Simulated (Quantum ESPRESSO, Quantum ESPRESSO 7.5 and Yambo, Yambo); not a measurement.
## CdSe (Cadmoselite): Bethe-Salpeter spectra with Yambo

Aim: follow the lowest exciton of CdSe (Cadmoselite) as the mesh is refined.

Program: Quantum ESPRESSO 7.5 and Yambo 5.3.0. Level of theory: PBE and many-body steps on it, plane waves. Results are calculated unless marked as measured.

The database entry behind the starting cell differs from later determinations by our own check (inner coordinate of an old entry), so it need not match the best structure at ambient conditions.

**1. Starting point**

Symmetry: P6_3mc, No. 186, hexagonal system. Conventional cell: a = 4.300 Å, b = 4.300 Å, c = 7.020 Å, α = 90.00°, β = 90.00°, γ = 120.00°. Nearest to Cd lie 4 Se at 2.61 to 2.70 Å. Nearest to Se lie 4 Cd at 2.61 to 2.70 Å. Farther neighbours and most contacts between anions are not listed.

Structure file:

```cif
data_structure
_symmetry_space_group_name_H-M 'P6_3mc'
_symmetry_Int_Tables_number 186
_cell_length_a 4.3000
_cell_length_b 4.3000
_cell_length_c 7.0200
_cell_angle_alpha 90.000
_cell_angle_beta 90.000
_cell_angle_gamma 120.000
_cell_volume 112.41
loop_
_atom_site_label
_atom_site_type_symbol
_atom_site_symmetry_multiplicity
_atom_site_Wyckoff_symbol
_atom_site_fract_x
_atom_site_fract_y
_atom_site_fract_z
_atom_site_occupancy
Cd1 Cd 2 b 0.33333 0.66667 0.00000 1
Se1 Se 2 b 0.33333 0.66667 0.38500 1
```

The cell and positions come from the Crystallography Open Database and are kept as given unless a step says otherwise.

**2. Empty states on the mesh, 3×3×2 mesh, 209 bands**

This step: Quantum ESPRESSO 7.5; DFT, PBE, plane waves, norm-conserving pseudopotentials.

The sums over transitions need many empty states on a uniform mesh; this step solves for them.

pw.in reads:

```
&control
  calculation = 'nscf'
  prefix = 'x'
  outdir = 'o'
  pseudo_dir = 'pseudo'
/
&system
  ibrav = 0
  nat = 4
  ntyp = 2
  ecutwfc = 104.0
  nbnd = 209
  force_symmorphic = .true.
/
&electrons
  conv_thr = 1e-9
  electron_maxstep = 80
  diago_full_acc = .true.
  diago_thr_init = 5e-6
/
ATOMIC_SPECIES
  Cd 112.41 Cd.upf
  Se 78.971 Se.upf
CELL_PARAMETERS angstrom
  4.3000000000 -0.0000000000 0.0000000000
  -2.1500000000 3.7239092363 0.0000000000
  0.0000000000 0.0000000000 7.0200000000
ATOMIC_POSITIONS crystal
  Cd 0.3333333333 0.6666666667 0.0000000000
  Cd 0.6666666667 0.3333333333 0.5000000000
  Se 0.3333333333 0.6666666667 0.3850000000
  Se 0.6666666667 0.3333333333 0.8850000000
K_POINTS automatic
  3 3 2 0 0 0
```

The run is started by

```bash
$ OMP_NUM_THREADS=1 mpirun -n 8 pw.x -nk 4 -in pw.in > pw.out
```

Output:

```text
Program PWSCF v.7.5 starts

     This program is part of the open-source Quantum ESPRESSO suite
     for quantum simulation of materials; please cite
         "P. Giannozzi et al., J. Phys.:Condens. Matter 21 395502 (2009);
         "P. Giannozzi et al., J. Phys.:Condens. Matter 29 465901 (2017);
         "P. Giannozzi et al., J. Chem. Phys. 152 154105 (2020);
     in publications or presentations arising from this work. More details at

     Atomic positions and unit cell read from directory:
     o/x.save/

     Message from routine setup:
[...]
-198.9189-198.9189-138.3998-138.3998-138.3998-138.3998-138.3898-138.3898
[...]
29.4740  30.1992  30.2950  30.9267  31.7287  32.2547  32.8525  32.8990
     [... 15 further rows ...]
    74.9697  75.0777  75.1005  75.3662  75.8376  76.2510  76.5876  76.7828
    77.6605

          k = 0.0000 0.3849-0.3063 ( 13604 PWs)   bands (ev):

     [... further k-points ...]

     highest occupied, lowest unoccupied level (ev):     8.0927    8.7964

     XML data file, pseudopotentials, collected wavefunctions

=------------------------------------------------------------------------------=
   JOB DONE.
=------------------------------------------------------------------------------=
```

Wall time 30 s (8 MPI ranks of AMD EPYC 7R43, shared host); peak memory 1.5 GiB; 3.9 min of CPU time.

Numbers from this step:

* gap: 0.7038 eV
* k of the valence top: 0, 0, 0
* k of the conduction bottom: 0, 0, 0
* least direct gap: 0.7038 eV
* k points computed: 6
* lowest point of the top converged band, above the valence top: 68.0740 eV

On this mesh the gap is 0.704 eV.

The density comes from a self-consistent run that is not shown.

**3. Conversion and set-up**

This step: Yambo 5.3.0; conversion and set-up on PBE, plane waves, norm-conserving pseudopotentials.

The states are converted to the many-body program's format and the q mesh is built.

The run is started by

```bash
$ (cd o/x.save; p2y > p2y.log; mv SAVE ../..); yambo > setup.log
```

Output:

```text
 Yambo, version 5.3.0

 [02] CORE Variables Setup
 =========================

  [02.01] Unit cells
  ==================

  Cell kind             :  HCP
  Atoms in the cell     :  Cd  Se
  number of Cd atoms    :  2
  number of Se atoms    :  2

  List of atomic masses
  Mass of Cd    :  112.4100
  Mass of Se    :  78.97100

  List of atomic coordinates    : [cc]
  Cd1       : -0.40629E-09   4.6914       0.0000      order 1
  Cd2       :  4.062911  2.345723  6.632939  order 2
  Se1       : -0.40629E-09   4.6914       5.1074      order 3
[...]
IBZ Q-points                                      :   6
 BZ  Q-points                                      :  18

 K/Q-points units:
 rlu = crystal or reduced units; cc = cartesian coordinates; iku = interal k-units

 Q [1]          [rlu]:  0.000000  0.000000  0.000000
 Q [2]          [rlu]:  0.000000  0.000000 -0.500000
 Q [3]          [rlu]: -0.12136E-16  0.33333       0.0000
 Q [4]          [rlu]: -0.12136E-16  0.33333     -0.50000
 Q [5]          [rlu]:  0.333333  0.333333  0.000000
 Q [6]          [rlu]:  0.333333  0.333333 -0.500000

  [03.01] X indexes
  =================

   [03.01.01] Sigma indexes
   ========================

 [06] Game Over & Game summary
```

**4. Screening and self-energy, 3×3×2 mesh, 209 bands, screening to 129.3 eV**

G0W0 replaces the xc potential by the self-energy, built once from these orbitals. Only a window of levels is corrected, while the sums run over the empty bands that the input names.

This step: G0W0 on PBE, plane waves, norm-conserving pseudopotentials.

gw1.in reads:

```
HF_and_locXC
gw0
dyson
ppa
em1d
rim_cut
RandQpts= 1000000
RandGvec= 1 RL
EXXRLvcs= 104 Ry
VXCRLvcs= 416 Ry
Chimod= "HARTREE"
% BndsRnXp
 1 | 209 |
%
NGsBlkXp= 9.5 Ry
% LongDrXp
 1 | 1 | 1 |
%
% GbndRnge
 1 | 209 |
%
DysSolver= "n"
ExtendOut
PPAPntXp= 27.21138 eV
% QPkrange
 1 | 1 | 43 | 46 |
%
```

The run is started by

```bash
$ OMP_NUM_THREADS=1 mpirun -n 8 yambo -F gw1.in -J gw1 -C gw1 > gw1.log
```

Output:

```text
 Yambo, version 5.3.0

 [02] CORE Variables Setup
 =========================

  [... cell, symmetries and grids as in the set-up ...]

  [02.05] Energies & Occupations
  ==============================

  [X] === General ===
  [X] Electronic Temperature                        :  0.000000  0.000000 [eV K]
  [X] Bosonic    Temperature                        :  0.000000  0.000000 [eV K]
  [X] Finite Temperature mode                       : no
  [X] El. density                                   :  0.78285E+24 [cm-3]
[...]
Sx RL components                                 :  13597

   QP @ state[ 1 ] K range                          :  1  1
   QP @ state[ 1 ] b range                          :   43   46
   GF energies kind                                 : Perdew, Burke & Ernzerhof(X)+Perdew, Burke & Ernzerhof(C)
   GF WF`s kind                                     : Perdew, Burke & Ernzerhof(X)+Perdew, Burke & Ernzerhof(C)
   Xs energies kind                                 : Perdew, Burke & Ernzerhof(X)+Perdew, Burke & Ernzerhof(C)
   Xs WF`s kind                                     : Perdew, Burke & Ernzerhof(X)+Perdew, Burke & Ernzerhof(C)

 [11] Game Over & Game summary
```

This step gave:

- G0W0 gap on the points computed: 1.285 eV
- starting gap on the mesh: 0.7038 eV
- k of the valence top: 0, 0, 0
- k of the conduction bottom: 0, 0, 0
- least direct G0W0 gap on the computed points: 1.285 eV

The gap on the mesh goes from 0.70 eV to 1.28 eV, a correction of +0.58 eV.

The gap opens by 0.581 eV; the next steps shift the empty bands rigidly by 0.581 eV. The exciton steps add spin-orbit coupling, which this shift does not hold.

**5. Empty states on the mesh, 3×3×2 mesh, 140 bands**

This step: Quantum ESPRESSO 7.5; DFT, PBE with spin-orbit coupling, plane waves, norm-conserving pseudopotentials.

Edit pw.in of step 2 so:

```diff
@@ -11,4 +11,6 @@
   ecutwfc = 104.0
-  nbnd = 209
+  nbnd = 140
   force_symmorphic = .true.
+  noncolin = .true.
+  lspinorb = .true.
 /
```

The run is started by

```bash
$ OMP_NUM_THREADS=1 mpirun -n 8 pw.x -nk 4 -in pw.in > pw.out
```

Output:

```text
[banner, memory and clock lines left out]
Program PWSCF v.7.5 starts

     Atomic positions and unit cell read from directory:
     o/x.save/

     Message from routine setup:
     using ibrav=0 with symmetry is DISCOURAGED, use correct ibrav instead

     bravais-lattice index     =            0
     lattice parameter (alat)  =       8.1258  a.u.
     unit-cell volume          =     758.5798 (a.u.)^3
     number of atoms/cell      =            4
     number of atomic types    =            2
     number of electrons       =        88.00
[...]
k = 0.0000 0.3849 0.0000 ( 13583 PWs)   bands (ev):

  -198.8304-198.8304-198.8304-198.8304-142.3032-142.3032-142.3032-142.3032
  -136.4349-136.4349-136.4349-136.4349-136.4282-136.4282-136.4282-136.4282
[...]
0.8219   0.8288   1.0740   1.2130   4.0792   4.1931   5.0220   5.0271
     [... 6 further rows ...]
    24.5119  24.5604  24.6328  24.6468  25.0360  25.0361  25.5844  25.6133
    26.5893  26.6108  28.4036  28.5529

          k = 0.0000 0.3849-0.3063 ( 13604 PWs)   bands (ev):

     [... further k-points ...]

     highest occupied, lowest unoccupied level (ev):     8.2179    8.8060

     XML data file, pseudopotentials, collected wavefunctions
```

Run time: 23 s. Hardware: 8 MPI ranks; peak memory 1.9 GiB.

Numbers from this step:

- gap: 0.5880 eV
- k of the valence top: 0, 0, 0
- k of the conduction bottom: 0, 0, 0
- least direct gap: 0.5880 eV
- k points computed: 6
- lowest point of the top converged band, above the valence top: 18.11 eV

On this mesh the gap is 0.588 eV.

The density comes from a self-consistent run that is not shown, made with spin-orbit coupling and fully relativistic files.

**6. Conversion and set-up**

This step: Yambo 5.3.0; conversion and set-up on PBE with spin-orbit coupling, plane waves, norm-conserving pseudopotentials.

The run is started by

```bash
$ (cd o/x.save; p2y > p2y.log; mv SAVE ../..); yambo > setup.log
```

Output:

```text
 Yambo, version 5.3.0

 [02] CORE Variables Setup
 =========================

  [02.01] Unit cells
  ==================

  Cell kind             :  HCP
  Atoms in the cell     :  Cd  Se
  number of Cd atoms    :  2
  number of Se atoms    :  2

  List of atomic masses
  Mass of Cd    :  112.4100
  Mass of Se    :  78.97100

  List of atomic coordinates    : [cc]
  Cd1       : -0.40629E-09   4.6914       0.0000      order 1
  Cd2       :  4.062911  2.345723  6.632939  order 2
  Se1       : -0.40629E-09   4.6914       5.1074      order 3
[...]
IBZ Q-points                                      :   6
 BZ  Q-points                                      :  18

 K/Q-points units:
 rlu = crystal or reduced units; cc = cartesian coordinates; iku = interal k-units

 Q [1]          [rlu]:  0.000000  0.000000  0.000000
 Q [2]          [rlu]:  0.000000  0.000000 -0.500000
 Q [3]          [rlu]: -0.12136E-16  0.33333       0.0000
 Q [4]          [rlu]: -0.12136E-16  0.33333     -0.50000
 Q [5]          [rlu]:  0.333333  0.333333  0.000000
 Q [6]          [rlu]:  0.333333  0.333333 -0.500000

  [03.01] X indexes
  =================

   [03.01.01] Sigma indexes
   ========================

 [06] Game Over & Game summary
```

(Part 1 of 3 ends here.)

[Paths, hosts, dates, memory and timing lines, banners, echoed tables and standing remarks are left out of the program output.]

[Logs are printed without paths, hosts, clocks, repeated set-up lines and the standing remarks that a program may print on its own settings, such as how far it seeks lower states.]

[Runs of the session that timed out or met a known fault of the program may be left out.]

[Hosts, paths, dates, database ids (printed as entryN), source tags and the programs' standing remarks are cut or masked in the printed files.]
